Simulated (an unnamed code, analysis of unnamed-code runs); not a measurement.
# Mg_In under the (001) surface of InS: energy against depth, part 2 of 2

How does the energy of Mg_In change with depth under the (001) face of InS? Model: a cell of 48 host atoms with 1 In taken out and 1 Mg put in, a symmetric slab with vacuum.

unnamed code; plane-wave PAW DFT, PBEsol; a slab with vacuum, neutral defects.

So far. Step 2 (The clean slab): On a dense mesh the slab's energy differs by 14 meV an atom, so the sampling is kept; the layers are compared at one sampling, where most of this error should cancel, which was not tested. Step 3 (Does the supercell reconstruct?): Atoms end at most 1.52 Å from the small cell's positions: the larger cell lets the slab distort, and the defects are built on the new structure.

## (4) The defect, layer by layer (continued)

Level of this step: plane-wave PAW DFT, PBEsol, periodic cell with vacuum; relaxation of a neutral defect in a slab; PAW set soft_1 (unnamed code).

The steps of the relaxation:

```
step  energy less that of the first step (eV)  largest force component (eV/Å)
   1                                   0.0000                          1.3266
   2                                  -0.6791                          1.1662
   3                                  -1.0403                          0.8680
   4                                  -1.3024                          0.6350
   5                                  -1.4810                          0.3961
   6                                  -1.5746                          0.2177
   7                                  -1.6157                          0.1430
   8                                  -1.6370                          0.1120
   9                                  -1.6473                          0.0606
  10                                  -1.6189                          0.1808
  11                                  -1.6535                          0.0140
```

Relaxation step 10 was tried and not accepted.

The atoms that moved most (Å, from the sites as typed, ahead of the random displacement, the mean shift of all atoms taken out):

| atom | dx | dy | dz | length |
| --- | --- | --- | --- | --- |
| Mg27 | 0.059 | 0.517 | -1.064 | 1.185 |
| S23 | 0.017 | -0.439 | 0.377 | 0.579 |
| S13 | -0.098 | 0.102 | 0.195 | 0.242 |
| In43 | 0.202 | -0.083 | -0.094 | 0.238 |
| In3 | -0.144 | 0.091 | 0.116 | 0.206 |
| S45 | 0.035 | -0.173 | -0.077 | 0.193 |
| In11 | 0.177 | -0.021 | 0.032 | 0.181 |
| S5 | -0.062 | 0.151 | -0.008 | 0.163 |

Neighbours of Mg27 at the end:

```csv
atom,distance (Å)
S23,2.368
S45,2.406
S29,2.409
In41,3.504
In25,3.596
In19,3.785
S31,4.072
S39,4.114
```

All relaxations:

| layer | depth (Å) | moment (μB) | outcome | structures computed | largest displacement from the input (Å) | time |
| --- | --- | --- | --- | --- | --- | --- |
| 1 | 0.24 | 1 | converged | 11 | 1.18 | 9.7 s |
| 2 | 3.18 | 1 | converged | 22 | 1.88 | 21 s |

The relaxation ends 34 meV an atom lower than the displaced start, with a largest force component of 0.014 eV/Å.

## (5) Energies and states

Single points on the relaxed structures give the energies, all at one sampling, and show where the defect's states lie.

The input, layer2_M1.point.pbesol/input.yaml:

```yaml
crystal:
  lattice:
    - [11.864796, 0.0, 0.0]
    - [0.0, 9.413942, 0.0]
    - [0.0, 0.0, 21.0]
  atoms:
    - { symbol: In, position: [0.13891693, 0.30366591, 0.55691084] }
    - { symbol: In, position: [0.16753829, 0.20489695, 0.42641382] }
[... 4 atom lines left out ...]
    - { symbol: S, position: [0.30092793, 0.44956999, 0.59786196] }
[... 7 atom lines left out ...]
    - { symbol: S, position: [0.34959852, 1.0335621, 0.566967] }
    - { symbol: S, position: [0.35933419, 0.48782442, 0.44571585] }
    - { symbol: Mg, position: [0.4514721, 0.27294557, 0.61382523] }
    - { symbol: In, position: [0.50664454, 0.22380972, 0.42079817] }
[... 4 atom lines left out ...]
    - { symbol: S, position: [0.61796335, 0.3991662, 0.57898045] }
[... 24 atom lines left out ...]
    - { symbol: S, position: [1.03106546, 0.53734939, 0.4472695] }
basis:
  ecutwfc: 420
  xc_grid: 2
hamiltonian:
  xc: pbesol
  pseudopotentials: { kind: paw, paw: { folder: soft_1 }, xc_functional: pbe }
kpoints:
  mp_grid: { grid: [1, 1, 1] }
magnetization:
  spin_polarized: true
  initial_magnetization: 1
  spin_locking: { lock_magnetization: hard }
scf:
  occupations: { method: fermi_dirac, width: 0.01 }
  max_iter: 100
output:
  forces: true
  eigenvalues: true
  eigenstates: { localisation: true }
  populations: true
checkpoint:
  write: "../layer2_M1.point.pbesol.run"
  compress: false
  write_wavefunctions: false
  write_every: 100000
```

The run is started by

```console
dft run input.yaml --threads 32 --pin off --max-ram 84787MiB --backend cuda --events-out ev --progress --plain --runs-dir out --max-vram 78GiB
```

Output:

```text
[...]
Crystal: 48 atoms, lattice volume = 2345.585 Å³
Basis set: ecut = 420 eV, 45839 PW (Γ), exchange–correlation on 160×128×288 points (8 copies of the dense FFT grid, shifted against one another)
Bands: 275, of which v1, the nominal top of the filled ones, is band 227 counted from 1 (226 counted from 0)
[...]
spin=Collinear: Resta preconditioning applied to the charge; magnetization (m = ρ↑ − ρ↓) channel mixes plain (no charge-response kernel on spin).
SCF iter   2: F=—  HF=-150256.340112 eV  |F-HF|=—  |Δ(HF+E_count)|=    8.29e0  Δρ=7.87e-3 (↑7.78e-3 ↓7.87e-3)  dr2=9.95e0  dr2_m=1.33e-2  M=1.000 μB ∫|m|=1.030 μB  β_m=0.46  ethr=3.10e-3  ⟨swp⟩=3.0  H [...]
[...]
SCF iter   4: F=—  HF=-150253.871984 eV  |F-HF|=—  |Δ(HF+E_count)|=   4.27e-2  Δρ=8.82e-4 (↑8.82e-4 ↓8.80e-4)  dr2=3.55e-1  dr2_m=2.17e-4  M=1.000 μB ∫|m|=1.116 μB  β_m=0.56  ethr=1.41e-4  ⟨swp⟩=5.0   [...]
SCF iter   5: F=—  HF=-150253.834939 eV  |F-HF|=—  |Δ(HF+E_count)|=   3.70e-2  Δρ=3.05e-4 (↑3.05e-4 ↓2.76e-4)  dr2=3.25e-2  dr2_m=1.13e-4  M=1.000 μB ∫|m|=1.125 μB  β_m=0.55  ethr=7.85e-5  ⟨swp⟩=4.0   [...]
[...]
SCF 1 converged in 13 iterations: F = -150253.835946 eV  dr2 = 1.10e-8
[...]
SCF converged after 13 iterations
[...]
--- Löwdin populations: 48 sites ---
[...]
spilling = 0.003606 (of n_electrons = 453.000000)
[...]
```

It took 1.9 s on 1 × NVIDIA GB200 with 32 threads of Arm Neoverse V2, shared host; peak memory 1.5 GiB; 11 s of CPU time.

From eigenstates.tsv, first k-point; energies on the run's zero. The participation number counts the atoms that a state is spread over, of 48; bands count from 0.

| spin | band | energy (eV) | occupation | participation | largest share on | share |
| --- | --- | --- | --- | --- | --- | --- |
| down | 220 | 0.462 | 1.00 | 17.3 | S39 | 0.13 |
| down | 221 | 0.487 | 1.00 | 22.7 | S23 | 0.11 |
| down | 222 | 0.670 | 1.00 | 16.4 | S40 | 0.15 |
| down | 223 | 0.792 | 1.00 | 15.7 | In44 | 0.14 |
| down | 224 | 0.981 | 1.00 | 9.6 | In28 | 0.20 |
| down | 225 | 1.316 | 1.00 | 12.7 | In43 | 0.17 |
| down | 226 | 1.669 | 0.00 | 15.9 | In18 | 0.19 |
| down | 227 | 2.080 | 0.00 | 31.0 | In18 | 0.09 |
| down | 228 | 2.385 | 0.00 | 31.6 | In20 | 0.07 |
| down | 229 | 2.420 | 0.00 | 34.4 | In19 | 0.07 |
| down | 230 | 2.480 | 0.00 | 33.2 | In4 | 0.07 |
| up | 221 | 0.467 | 1.00 | 21.4 | S23 | 0.12 |
| up | 222 | 0.653 | 1.00 | 14.5 | S40 | 0.16 |
| up | 223 | 0.766 | 1.00 | 17.3 | In44 | 0.11 |
| up | 224 | 0.961 | 1.00 | 9.5 | In28 | 0.20 |
| up | 225 | 1.300 | 1.00 | 14.5 | In43 | 0.16 |
| up | 226 | 1.479 | 1.00 | 14.3 | In18 | 0.21 |
| up | 227 | 2.020 | 0.00 | 35.2 | In4 | 0.06 |
| up | 228 | 2.352 | 0.00 | 30.4 | In20 | 0.07 |
| up | 229 | 2.409 | 0.00 | 33.0 | In19 | 0.07 |
| up | 230 | 2.467 | 0.00 | 36.0 | In4 | 0.05 |
| up | 231 | 2.494 | 0.00 | 19.8 | In20 | 0.14 |

Under PBEsol, periodic cell with vacuum at the zone centre alone, the highest filled state is spin up, spread over 14 of 48 atoms, and the lowest empty one, 0.19 eV above it, is spin down, spread over 16 of 48 atoms.

The largest moments in the atoms' spheres: In18 0.12, S24 0.08, S8 0.06, S22 0.05, S14 0.04, S46 0.02 μB.

Against the clean slab and In (body-centred tetragonal) and Mg (hcp):

| layer | depth (Å) | total moment (μB) | formation energy (eV) | against the deepest layer (eV) |
| --- | --- | --- | --- | --- |
| 1 | 0.24 | 1 | -1.27 | 0.15 |
| 2 | 3.18 | 1 | -1.42 | 0.00 |

## (6) Summary of results

- highest less deepest of the layers obtained (PBEsol): 0.15 eV
- layer of the lowest energy (PBEsol), structures unlike: 2

**Reading.** Under PBEsol Mg_In is 0.15 eV higher in layer 1 than in layer 2, 3.2 Å down. But host atoms moved by over 1.2 Å in layer 2 at 1 μB (1.9 Å): the surface or the defect's shell rebuilt itself there, so the layers are not compared like for like and these differences are no segregation energies. The clean slab's gap at this sampling is 0.78 eV. Limits: neutral states alone; one site a layer, which need not be the same crystallographic site in every layer, at most four layers; one defect on one side of the slab, 9.4 Å from its images and with no dipole correction; the deepest layer of so thin a slab is not yet bulk, and the thickness was not varied; the in-plane lattice is the database's, not relaxed here; no adsorbates, no temperature.

[Logs are printed without paths, hosts, clocks, repeated set-up lines and the standing remarks that a program may print on its own settings, such as how far it seeks lower states.]

[Hosts, paths, dates, database ids (printed as entryN), source tags and the programs' standing remarks are cut or masked in the printed files.]

[Maps of the electrostatic potential energy from the unnamed code leave out the sawtooth potential of an applied field or a dipole correction, so their vacuum need not be flat.]
